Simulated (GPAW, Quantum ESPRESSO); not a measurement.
# Ti L₃ ELNES/XANES of TiS (P-6m2) from DFT, part 5 of 5

Aim: the Ti L₃ edge of TiS (P-6m2) by two routes, a Lanczos recursion (XSpectra) and a sum over empty bands (GPAW), to see which features are robust.

Quantum ESPRESSO 7.5 and GPAW 26.7.0; core-hole supercells, plane-wave PAW LDA.

So far. Step 10 (Ground state of the crystal (GPAW)): The mesh shows no gap, so the system is treated as a metal and the core electron is put at the Fermi level (neutral cell). Step 11 (Spectrum without a core hole, Ti atom 1 (GPAW)): Main maxima below 30 eV (height): 2.1 eV (5.92) and 7.5 eV (0.76). 

## (13) Spectrum with XCH, Ti atom 1 (GPAW)

Level of this step: X-ray absorption from dipole matrix elements to empty bands, plane-wave PAW LDA (GPAW).

The holes are 5.7 Å apart. The excited electron is kept in the cell, where it fills the lowest empty states and screens the hole. After the field has converged, empty bands are computed with the density fixed and the dipole matrix elements are summed.

Contents of xas.py:

```python
import numpy as np
from ase import Atoms
from ase.parallel import parprint, paropen
from gpaw import GPAW, PW, FermiDirac, Mixer, MixerDif, setup_paths
from gpaw.test import gen
setup_paths.insert(0, '.')
gen('Ti', name='fch2p', xcname='LDA', corehole=(2, 1, 1), write_xml=True)
from gpaw.mpi import world
world.barrier()

atoms = Atoms('Ti6S6',
    cell=[[4.90075617, 2.8294529, 0],
     [0, -5.65890579, 0],
     [0, 0, -6.43412422]],
    scaled_positions=[[0.33333333, 0, 0],
     [0.66666667, 0.66666667, 0],
     [0.33333333, 0, 0.5],
     [0, 0.33333333, 0],
     [0.66666667, 0.66666667, 0.5],
     [0, 0.33333333, 0.5],
     [0, 0, 0.75],
     [0.33333333, 0.66666667, 0.75],
     [0, 0, 0.25],
     [0.66666667, 0.33333333, 0.75],
     [0.33333333, 0.66666667, 0.25],
     [0.66666667, 0.33333333, 0.25]],
    pbc=True)
atoms.calc = calc = GPAW(legacy_gpaw=True, mode=PW(500, force_complex_dtype=True), xc='LDA', setups={0: 'fch2p'},
    kpts={'size': (5, 5, 4), 'gamma': True}, occupations=FermiDirac(0.1),
    charge=-1, mixer=Mixer(0.1, 5, 50), maxiter=150,
    convergence={'density': 0.0001, 'eigenstates': 1e-6}, txt='scf.txt')
energy = atoms.get_potential_energy() + calc.get_reference_energy()
ef = calc.get_fermi_level()
out = dict(energy=energy, fermi=ef, forces=atoms.get_forces().tolist())
parprint(f'all-electron energy {energy:.4f} eV, Fermi level {ef:.4f} eV')
ev = np.array([[calc.get_eigenvalues(k, s) for k in range(len(calc.get_ibz_k_points()))] for s in range(calc.get_number_of_spins())])
out['homo'], out['lumo'], out['counts'] = ev[ev < ef].max(), ev[ev > ef].min(), sorted(set((ev < ef).sum((0, 2)).tolist()))
out['filled'] = (ev[:, 0] < ef).sum(1).tolist()

from ase.units import Ha
from gpaw.xas import dipole_matrix_elements
nb = int(calc.get_number_of_electrons() / 2) + 139
top, nb = nb, nb + 8 + nb // 12
nscf = calc.fixed_density(kpts={'size': (6, 6, 5), 'gamma': True}, nbands=nb,
    convergence={'bands': top, 'eigenstates': 1e-5}, maxiter=60, txt='nscf.txt')
cell = atoms.cell.array
ops = [cell.T @ U.T @ np.linalg.inv(cell.T) for U in nscf.wfs.kd.symmetry.op_scc]
E = np.arange(-6, 34, 0.1)
fwhm = np.interp(E, [4, 25], [0.9, 3.5])
Y, X, zero, highest = 0, 0, 1e9, 1e9
for spin in range(nscf.get_number_of_spins()):
    wfs = nscf.wfs
    A = dipole_matrix_elements(wfs.setups[0])
    eps = np.zeros((wfs.kd.nibzkpts, nb))
    d = np.zeros((3, A.shape[1], wfs.kd.nibzkpts, nb), complex)
    for kpt in wfs.kpt_u:
        if kpt.s == spin and 0 in kpt.P_ani:
            eps[kpt.k] = kpt.eps_n * Ha
            d[:, :, kpt.k] = (kpt.weight * wfs.nspins / 2) ** 0.5 * np.inner(A, kpt.P_ani[0])
    world.sum(eps)
    world.sum(d)
    T = np.einsum('amkn,bmkn->abkn', d, d.conj()).real
    T = sum(np.einsum('ai,ijkn,bj->abkn', R, T, R) for R in ops) / len(ops)
    empty = eps > ef
    zero, highest = min(zero, eps[empty].min()), min(highest, eps[:, top - 1].min())
    lines = [(eps, T, empty)] if spin == 0 else lines + [(eps, T, empty)]
for eps, T, empty in lines:
    f = np.einsum('aakn->akn', T).reshape(3, -1)
    x = eps.ravel() - zero
    w = np.interp(x, E, fwhm) / 2.35482
    g = np.exp(-0.5 * ((E[:, None] - x) / w) ** 2) / (w * (2 * np.pi) ** 0.5)
    Y = Y + (f * empty.ravel()) @ g.T
    X = X + (f * ~empty.ravel()) @ g.T
out.update(E=E.round(2).tolist(), xas=Y.tolist(), xes=X.tolist(), zero=zero, valid=highest - zero, nk=len(eps), nb=nb)
for i in range(0, len(E), 10):
    parprint(f'{E[i]:7.2f}', *(f'{v:10.3e}' for v in Y[:, i]))
import json
with paropen('out.json', 'w') as f:
    json.dump(out, f)
```

Started as:

```sh
$ OMP_NUM_THREADS=1 mpirun -n 4 gpaw python xas.py
```

Numbers of over 12 decimals in the logs are rounded to 6 here.

The program printed:

```text
Input parameters:
  charge: -1
  convergence: {density: 0.0001,
                eigenstates: 1e-06}
  kpts: {gamma: True,
         size: (5, 5, 4)}
  maxiter: 150
  mixer: {backend: pulay,
          beta: 0.1,
          method: separate,
          nmaxold: 5,
          weight: 50}
  mode: {ecut: 500.0,
         force_complex_dtype: True,
         name: pw}
  occupations: {fixmagmom: False,
                name: fermi-dirac,
                width: 0.1}
  setups: {0: fch2p}

Initialize ...

[... PAW data sets ...]

Reference energy: -203522.758654  # eV

Spin-paired calculation

[... convergence settings ...]
Symmetries present (total): 2
  [... symmetry matrices ...]

100 k-points: 5 x 5 x 4 Monkhorst-Pack grid + [0.000000,0.000000,1/8]
39 k-points in the irreducible part of the Brillouin zone
       k-points in crystal coordinates                weights
   0:     0.00000000    0.00000000    0.00000000          1/100
   1:     0.00000000    0.00000000    0.25000000          2/100
   2:     0.00000000    0.00000000    0.50000000          1/100
   3:     0.00000000    0.20000000    0.00000000          2/100
   4:     0.00000000    0.20000000    0.25000000          4/100
   5:     0.00000000    0.20000000    0.50000000          2/100
   6:     0.00000000    0.40000000    0.00000000          2/100
   7:     0.00000000    0.40000000    0.25000000          4/100
   8:     0.00000000    0.40000000    0.50000000          2/100
   9:     0.20000000   -0.40000000    0.00000000          2/100
          ...
  38:     0.40000000    0.40000000    0.50000000          2/100

Wave functions: Plane wave expansion
  Cutoff energy: 500.000 eV
  Number of coefficients (min, max): 4512, 4553
  Pulay-stress correction: 0.000000 eV/Ang^3 (de/decut=0.000000)
  Using FFTW library
  Wavefunction extrapolation:
    Improved wavefunction reuse through dual PAW basis

Occupation numbers: Fermi-Dirac:
  width: 0.1000  # eV

Eigensolver
   Davidson(niter=2)

Densities:
  Coarse grid: 30*30*35 grid
  Fine grid: 60*60*70 grid
  Total Charge: 0.000000

Density mixing:
  Method: separate
  Backend: pulay
  Linear mixing parameter: 0.1
  old densities: 5
  Width of damping distribution: 1.1
  Damping of long wavelength oscillations: 50

[... Hamiltonian set-up ...]
Number of atoms: 12
Number of atomic orbitals: 102
Number of bands in calculation: 70
Number of valence electrons: 109
Bands to converge: occupied

... initialized

Initializing position-dependent things.

Density initialized from atomic densities
Creating initial wave functions:
  70 bands from LCAO basis set

              Ti

        Ti      Ti

           S  Ti

        Ti      Ti

           S

Atomic positions and initial magnetic moments

Positions:
   0 Ti     1.633585    0.943151    0.000000    ( 0.0000,  0.0000,  0.0000)
   1 Ti     3.267171   -1.886302    0.000000    ( 0.0000,  0.0000,  0.0000)
   2 Ti     1.633585    0.943151   -3.217062    ( 0.0000,  0.0000,  0.0000)
   3 Ti     0.000000   -1.886302    0.000000    ( 0.0000,  0.0000,  0.0000)
   4 Ti     3.267171   -1.886302   -3.217062    ( 0.0000,  0.0000,  0.0000)
   5 Ti     0.000000   -1.886302   -3.217062    ( 0.0000,  0.0000,  0.0000)
   6 S      0.000000    0.000000   -4.825593    ( 0.0000,  0.0000,  0.0000)
   7 S      1.633585   -2.829453   -4.825593    ( 0.0000,  0.0000,  0.0000)
   8 S      0.000000    0.000000   -1.608531    ( 0.0000,  0.0000,  0.0000)
   9 S      3.267171    0.000000   -4.825593    ( 0.0000,  0.0000,  0.0000)
  10 S      1.633585   -2.829453   -1.608531    ( 0.0000,  0.0000,  0.0000)
  11 S      3.267171    0.000000   -1.608531    ( 0.0000,  0.0000,  0.0000)

Unit cell:
           periodic     x           y           z      points  spacing
  1. axis:    yes    4.900756    2.829453    0.000000    30     0.1634
  2. axis:    yes    0.000000   -5.658906    0.000000    30     0.1634
  3. axis:    yes    0.000000    0.000000   -6.434124    35     0.1838

  Lengths:   5.658906   5.658906   6.434124
  Angles:   90.000000  90.000000 120.000000

Effective grid spacing dv^(1/3) = 0.1783

iter:   1  -144.372919
iter:   2  -113.151698   +0.12  -1.05
iter:   3  -106.308379   -0.97  -1.30
iter:   4  -105.865246   -1.52  -1.47
iter:   5  -105.832910   -2.19  -1.50
iter:   6  -105.634009   -1.76  -1.53
iter:   7  -105.709044   -1.80  -1.72
iter:   8  -105.642344   -2.57  -2.02
iter:   9  -105.745212   -2.31  -2.15
iter:  10  -105.654187   -2.04  -2.06
iter:  11  -105.638009   -3.31  -2.48
iter:  12  -105.631717c  -2.91  -2.57
iter:  13  -105.635471c  -3.45  -2.78
iter:  14  -105.632972c  -3.95  -2.86
iter:  15  -105.632046c  -3.17  -3.05
iter:  16  -105.631768c  -4.45  -3.26
iter:  17  -105.631918c  -4.31  -3.37
iter:  18  -105.631801c  -5.54  -3.46
iter:  19  -105.631524c  -4.43  -3.56
iter:  20  -105.631672c  -4.66  -3.77
iter:  21  -105.631692c  -5.59  -3.58
iter:  22  -105.631539c  -4.99  -3.80
iter:  23  -105.631543c  -5.72  -4.64c
iter:  24  -105.631565c  -6.43c -4.70c

Converged after 24 iterations.

Dipole moment: (0.069246, 0.039980, -0.000000) |e|*Ang

Energy contributions relative to reference atoms: (reference = -203522.758654)

Kinetic:        +79.963961
Potential:      -76.390148
External:        +0.000000
XC:            -108.321976
Entropy (-ST):   -0.179667
Local:           -0.793568
SIC:             +0.000000
--------------------------
Free energy:   -105.721399
Extrapolated:  -105.631565

Showing only first 2 kpts
 Kpt  Band  Eigenvalues  Occupancy
  0    52      9.73247    1.86575
  0    53      9.78833    1.77653
  0    54      9.78834    1.77650
  0    55     10.35682    0.05259

  1    52      9.61600    1.95609
  1    53      9.74090    1.85480
  1    54      9.74092    1.85477
[...]
Fermi level: 9.99564

No gap
No difference between direct/indirect transitions

Forces in eV/Ang:
  0 Ti   -0.00000    0.00002    0.00000
  1 Ti    0.00001    0.00002    0.00000
  2 Ti   -0.00000    0.00000    0.00000
  3 Ti   -0.00001    0.00001    0.00000
  4 Ti    0.00001    0.00001    0.00000
  5 Ti   -0.00001    0.00001    0.00000
  6 S     0.07026    0.04056   -0.09742
  7 S    -0.00000   -0.08114   -0.09744
  8 S     0.07026    0.04056    0.09742
  9 S    -0.07028    0.04057   -0.09742
 10 S    -0.00000   -0.08114    0.09744
 11 S    -0.07028    0.04057    0.09742
Scalar-relativistic atomic LDA calculation for Ti (Titanium, Z=22)
Core hole in 2p state (2p occupation: 5.0)
600 radial gridpoints.
|------------------------------------------------|
|------------------------------------------------|
[... the atom generator's iteration count ...]

Energy contributions:
-------------------------
Kinetic:     +840.951808
XC:           -38.159691
Potential:  -1637.204215
-------------------------
Total:       -834.412098

state      eigenvalue         ekin         rmax
-----------------------------------------------
1s^2.0 :  -181.064528   235.325042        0.046
2s^2.0 :   -21.363941    42.104594        0.267
2p^5.0 :   -18.159148    41.016682        0.216
3s^2.0 :    -2.935989     9.285554        0.841
3p^6.0 :    -2.056013     8.135234        0.857
3d^2.0 :    -0.698827     5.453742        0.842
4s^2.0 :    -0.456177     1.359564        2.533
4p^0.0 :    -0.296469     0.971318        2.997
-----------------------------------------------
(units: Bohr and Hartree)

Generating PAW setup
Kinetic energy of the core from tauc = 764.206873
Cutoffs:
rc(s)=2.400
rc(p)=2.000
rc(d)=2.000
rc(vbar)=1.800
rc(comp)=2.300
rc(nct)=2.400

Kinetic energy of the core states: 759.942682
Charge: 1.0
Core electrons: 9.0
Valence electrons: 12.0
Pseudo-core charge: 0.000000
Shape function alpha=1.890
Pseudo-electron charge 5.471253
state    eigenvalue         norm
--------------------------------
3s(2) :    -2.935989     0.238035
4s(2) :    -0.456177     1.015353
3p(6) :    -2.056013     0.358445
4p(0) :    -0.296469     0.966031
3d(2) :    -0.698827     0.406904
*d    :     0.301173
--------------------------------

Diagonalizing with gridspacing h=0.050

state   all-electron     PAW
-------------------------------
3s:      -2.935989    -2.936286
3p:      -2.056013    -2.056677
3d:      -0.698827    -0.699422
*f:                   -0.027292
-------------------------------
all-electron energy -203628.3902 eV, Fermi level 9.9956 eV
[...]
31.00  2.436e-04  2.436e-04  2.276e-04
  32.00  2.327e-04  2.327e-04  2.195e-04
  33.00  2.291e-04  2.291e-04  2.309e-04
```

The Ti L₃ spectrum, Ti atom 1, excited-electron core hole (neutral cell) (energy from the lowest empty level; intensity scaled to a mean of 1 over the first 20 eV; polarised curves are means over the symmetry-equivalent atoms):

```
E (eV)  isotropic  ε ⊥ c  ε ∥ c
  -2.0       0.00   0.00   0.00
  -1.0       0.02   0.02   0.02
   0.0       3.08   2.98   3.27
   1.0       6.78   6.50   7.35
   2.0       3.42   3.43   3.41
   3.0       1.25   1.24   1.29
   4.0       0.37   0.36   0.40
   5.0       0.28   0.35   0.12
   6.0       0.44   0.51   0.32
   7.0       0.65   0.70   0.55
   8.0       0.55   0.55   0.55
   9.0       0.54   0.50   0.61
  10.0       0.46   0.43   0.52
  11.0       0.35   0.35   0.36
  12.0       0.35   0.36   0.33
  13.0       0.37   0.37   0.35
  14.0       0.32   0.31   0.33
  15.0       0.25   0.24   0.26
  16.0       0.25   0.25   0.25
  17.0       0.29   0.30   0.27
  18.0       0.34   0.36   0.30
  19.0       0.40   0.42   0.35
  20.0       0.40   0.41   0.38
  21.0       0.37   0.37   0.37
  22.0       0.34   0.34   0.35
  23.0       0.32   0.32   0.33
  24.0       0.31   0.31   0.33
  25.0       0.32   0.32   0.34
  26.0       0.36   0.35   0.37
  27.0       0.39   0.39   0.40
  28.0       0.41   0.41   0.42
  29.0       0.40   0.40   0.40
  30.0       0.37   0.37   0.36
  31.0       0.34   0.35   0.33
  32.0       0.33   0.33   0.31
```

Main maxima below 30 eV (height): 1.0 eV (6.78) and 7.2 eV (0.66). 

The total-energy difference is 455.56 eV. With the free-atom terms of -3.61 eV for this edge, the photon energy is 451.95 eV.

## (14) The two programs side by side

The line shapes differ (Lorentzian half width 0.4 eV up to 4 eV, rising linearly to 1.75 eV at 25 eV (not a setting of the program: the run's 0.4 eV curve was folded afterwards with a further Lorentzian above 4 eV), against Gaussian full width 0.9 eV up to 4 eV, rising linearly to 3.5 eV at 25 eV), so both get a further Gaussian of 1.5 eV full width before they are compared; the Lorentzian tails remain.

```
E (eV)  XSpectra  GPAW
 -2.00      0.30  0.02
 -1.25      0.69  0.28
 -0.50      1.85  1.57
  0.25      3.70  4.05
  1.00      4.64  5.44
  1.75      3.85  4.35
  2.50      2.41  2.41
  3.25      1.40  1.17
  4.00      0.82  0.55
  4.75      0.57  0.33
  5.50      0.53  0.37
  6.25      0.57  0.49
  7.00      0.61  0.59
  7.75      0.59  0.58
  8.50      0.56  0.54
  9.25      0.53  0.51
 10.00      0.48  0.46
 10.75      0.43  0.39
 11.50      0.40  0.35
 12.25      0.39  0.35
 13.00      0.38  0.35
 13.75      0.37  0.33
 14.50      0.34  0.28
 15.25      0.33  0.25
 16.00      0.33  0.26
 16.75      0.35  0.28
 17.50      0.37  0.31
 18.25      0.40  0.35
 19.00      0.42  0.39
 19.75      0.43  0.40
 20.50      0.42  0.39
 21.25      0.41  0.36
 22.00      0.40  0.34
 22.75      0.40  0.33
 23.50      0.40  0.32
 24.25      0.40  0.32
 25.00      0.41  0.33
 25.75      0.43  0.35
 26.50      0.45  0.37
 27.25      0.47  0.40
 28.00      0.49  0.41
 28.75      0.49  0.40
 29.50      0.48  0.38
 30.25      0.48  0.36
 31.00      0.47  0.34
 31.75      0.46  0.33
```

```
                                                                          XSpectra        GPAW
                                                k mesh of the spectrum       6×6×5       6×6×5
                                                           cutoff (eV)         544         500
highest intensity below 24 eV after the common broadening, eV (height)  0.9 (4.64)  1.0 (5.44)
                                    zero, corrected photon energy (eV)       451.9       451.9
                                    core time, hole field and spectrum      34 min           -
```

## (15) With and without the hole

XSpectra's curves. Both curves are counted from their own zero, so only the shift of weight within the empty states shows.

```
E (eV)  no hole   XCH
  -2.0     0.13  0.23
  -1.0     0.25  0.57
   0.0     0.93  3.17
   1.0     2.59  5.59
   2.0     4.81  3.23
   3.0     3.12  1.49
   4.0     1.54  0.64
   5.0     0.66  0.46
   6.0     0.60  0.52
   7.0     0.72  0.67
   8.0     0.77  0.57
   9.0     0.59  0.60
  10.0     0.62  0.48
  11.0     0.45  0.39
  12.0     0.42  0.37
  13.0     0.41  0.44
  14.0     0.41  0.37
  15.0     0.29  0.26
  16.0     0.26  0.32
  17.0     0.30  0.32
  18.0     0.26  0.37
  19.0     0.39  0.52
  20.0     0.38  0.48
  21.0     0.35  0.44
  22.0     0.29  0.41
  23.0     0.29  0.38
  24.0     0.24  0.42
  25.0     0.26  0.39
  26.0     0.25  0.45
  27.0     0.27  0.54
  28.0     0.32  0.60
  29.0     0.30  0.54
  30.0     0.24  0.52
  31.0     0.23  0.47
  32.0     0.19  0.44
```

With each curve scaled to its own mean, the area from −2 to 6 eV with the hole is 15.5 against 14.2, and the centre of weight from −1 to 20 eV moves by -0.6 eV (first and strongest maxima below 20 eV: 2.1 eV (4.99), 7.6 eV (0.83) and 9.5 eV (0.74) without the hole, 0.9 eV (5.59), 7.5 eV (0.69) and 9.2 eV (0.64) with it); the shape changes all the same, by 66 % r.m.s.

## (16) Results

```json
{
 "absorber and edge": "Ti L₃, atom 1 of the ground-state input (counted from 1)",
 "surroundings": "6 S at 2.48 Å (trigonal prismatic, site symmetry -6m2)",
 "highest intensity below 24 eV (XSpectra, narrow line)": "0.9 eV above the zero, height 5.59",
 "photon energy of the zero, with the added terms": "451.9 eV (raw 455.5 eV; uncertain by a few eV)"
}
```

The two programs agree on where the features lie, less on their heights: 15 % r.m.s. remains over the first 14 eV after a relative shift of 0.0 eV, and their photon-energy zeros differ by 0.0 eV. What differs may come from the PAW partial waves, meshes, cutoffs and line shapes. In XSpectra the Ti L₃ edge of atom 1, with 6 S at 2.48 Å (trigonal prismatic, site symmetry -6m2), has its highest intensity of the first 24 eV at 0.9 eV above the zero, near 453 eV in photon energy (uncertain by a few eV), 5.6 times the mean level of the first 20 eV (Lorentzian half width 0.4 eV). In XSpectra: With each curve scaled to its own mean, the area from −2 to 6 eV with the hole is 15.5 against 14.2, and the centre of weight from −1 to 20 eV moves by -0.6 eV (first and strongest maxima below 20 eV: 2.1 eV (4.99), 7.6 eV (0.83) and 9.5 eV (0.74) without the hole, 0.9 eV (5.59), 7.5 eV (0.69) and 9.2 eV (0.64) with it); the shape changes all the same, by 66 % r.m.s. In GPAW: With each curve scaled to its own mean, the area from −2 to 6 eV with the hole is 15.4 against 14.0, and the centre of weight from −1 to 20 eV moves by -0.9 eV; the shape changes all the same, by 74 % r.m.s. In XSpectra, at the Ti L₃ edge of atom 1 polarisation matters most near 0.9 eV, where the curves differ by 0.7 on this scale. 3 further runs of this session are left out of this account as redundant. One-electron theory leaves out the 2p–3d multiplets that shape measured L edges of 3d elements, and the L₂ edge isn't added. The unit cell's mesh shows no gap over 0.35 eV. That is right for a metallic compound; for a small-gap or correlated insulator it would be the fault of the functional or of the assumed magnetic order, and the hole would be screened too well. The holes are only 5.7 Å apart, so the shape is probably not converged with cell size; no larger cell was run here. Lifetime broadening is put in by hand, and intensities beyond about 20 eV depend on it and on the partial waves; weight that the partial waves miss at high energy is lost. The structure is a computed Materials Project entry and may be a hypothetical form.

[Banner, clock and machine lines of the logs are left out without a mark of their own.]

[Logs are printed without paths, hosts, clocks, repeated set-up lines and the standing remarks that a program may print on its own settings, such as how far it seeks lower states.]

[Hosts, paths, dates, database ids (printed as entryN), source tags and the programs' standing remarks are cut or masked in the printed files.]

[Lists of maxima count a maximum above −3 eV only where it reaches 4 % of the highest in the window and stands out from its surroundings by 2 % of it (1.5 % where it reaches 55 %); shoulders and weaker maxima are passed over, and of the rest the first, up to two pre-edge ones and the few strongest are named.]
